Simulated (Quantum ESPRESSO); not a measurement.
Records of electronic-structure calculations.

```cif
data_eup
_symmetry_space_group_name_H-M 'Fm-3m'
_symmetry_Int_Tables_number 225
_cell_length_a 5.9161
_cell_length_b 5.9161
_cell_length_c 5.9161
_cell_angle_alpha 90.000
_cell_angle_beta 90.000
_cell_angle_gamma 90.000
_cell_volume 207.07
loop_
_atom_site_label
_atom_site_type_symbol
_atom_site_symmetry_multiplicity
_atom_site_Wyckoff_symbol
_atom_site_fract_x
_atom_site_fract_y
_atom_site_fract_z
_atom_site_occupancy
Eu1 Eu 4 a 0.00000 0.00000 0.00000 1
P1 P 4 b 0.50000 0.00000 0.00000 1
_calc_subject 'EuP: energy against a fixed spin moment'
_calc_method 'PBE; plane waves with SSSP 1.3 efficiency PBE potentials, no spin-orbit coupling (and 1 further level or step)'
_calc_program 'Quantum ESPRESSO 7.5'
_calc_settings_of_one_run 'SSSP 1.3 efficiency PBE, cutoff 680.28 eV, 8×8×8 k-mesh, 21 bands, fermi-dirac occupations, smearing width 0.05 eV, collinear spin, SCF threshold 4.00e-9, starting moments 7 0 μB'
_calc_cost '9 runs, 14 min in all on 2 MPI ranks of Arm Neoverse V2, shared host (the runs of this entry)'
_calc_notes 'The run is spin-polarised, with a total moment of 6.20 μB a cell (absolute 6.75). Known weakness: open f shell state may not be lowest. The cell holds one seeded atom, so opposed orders, which may lie lower, cannot form in it. Without a U the 4f states are treated as itinerant, which they seldom are.'
_calc_moment_of_the_free_run '6.20 μB a cell'
_calc_energy_at_zero_total_moment_compensated '4350 meV a cell over the lowest'
_calc_delta_e_delta_m2_from_the_lowest_point_to_6p98_and_to_5p58_mu_b '275 and 1073 meV/μB²'
```

[Logs and program files are shortened in this print: banners, set-up blocks, solver, clock and traceback lines can be left out without a mark of their own.]

[Logs are printed without paths, hosts, clocks, repeated set-up lines and the standing remarks that a program may print on its own settings, such as how far it seeks lower states.]

[Hosts, paths, dates, database ids (printed as entryN), source tags and the programs' standing remarks are cut or masked in the printed files.]

[Where a cell is said to come from a database of computed structures, the database is the Materials Project.]
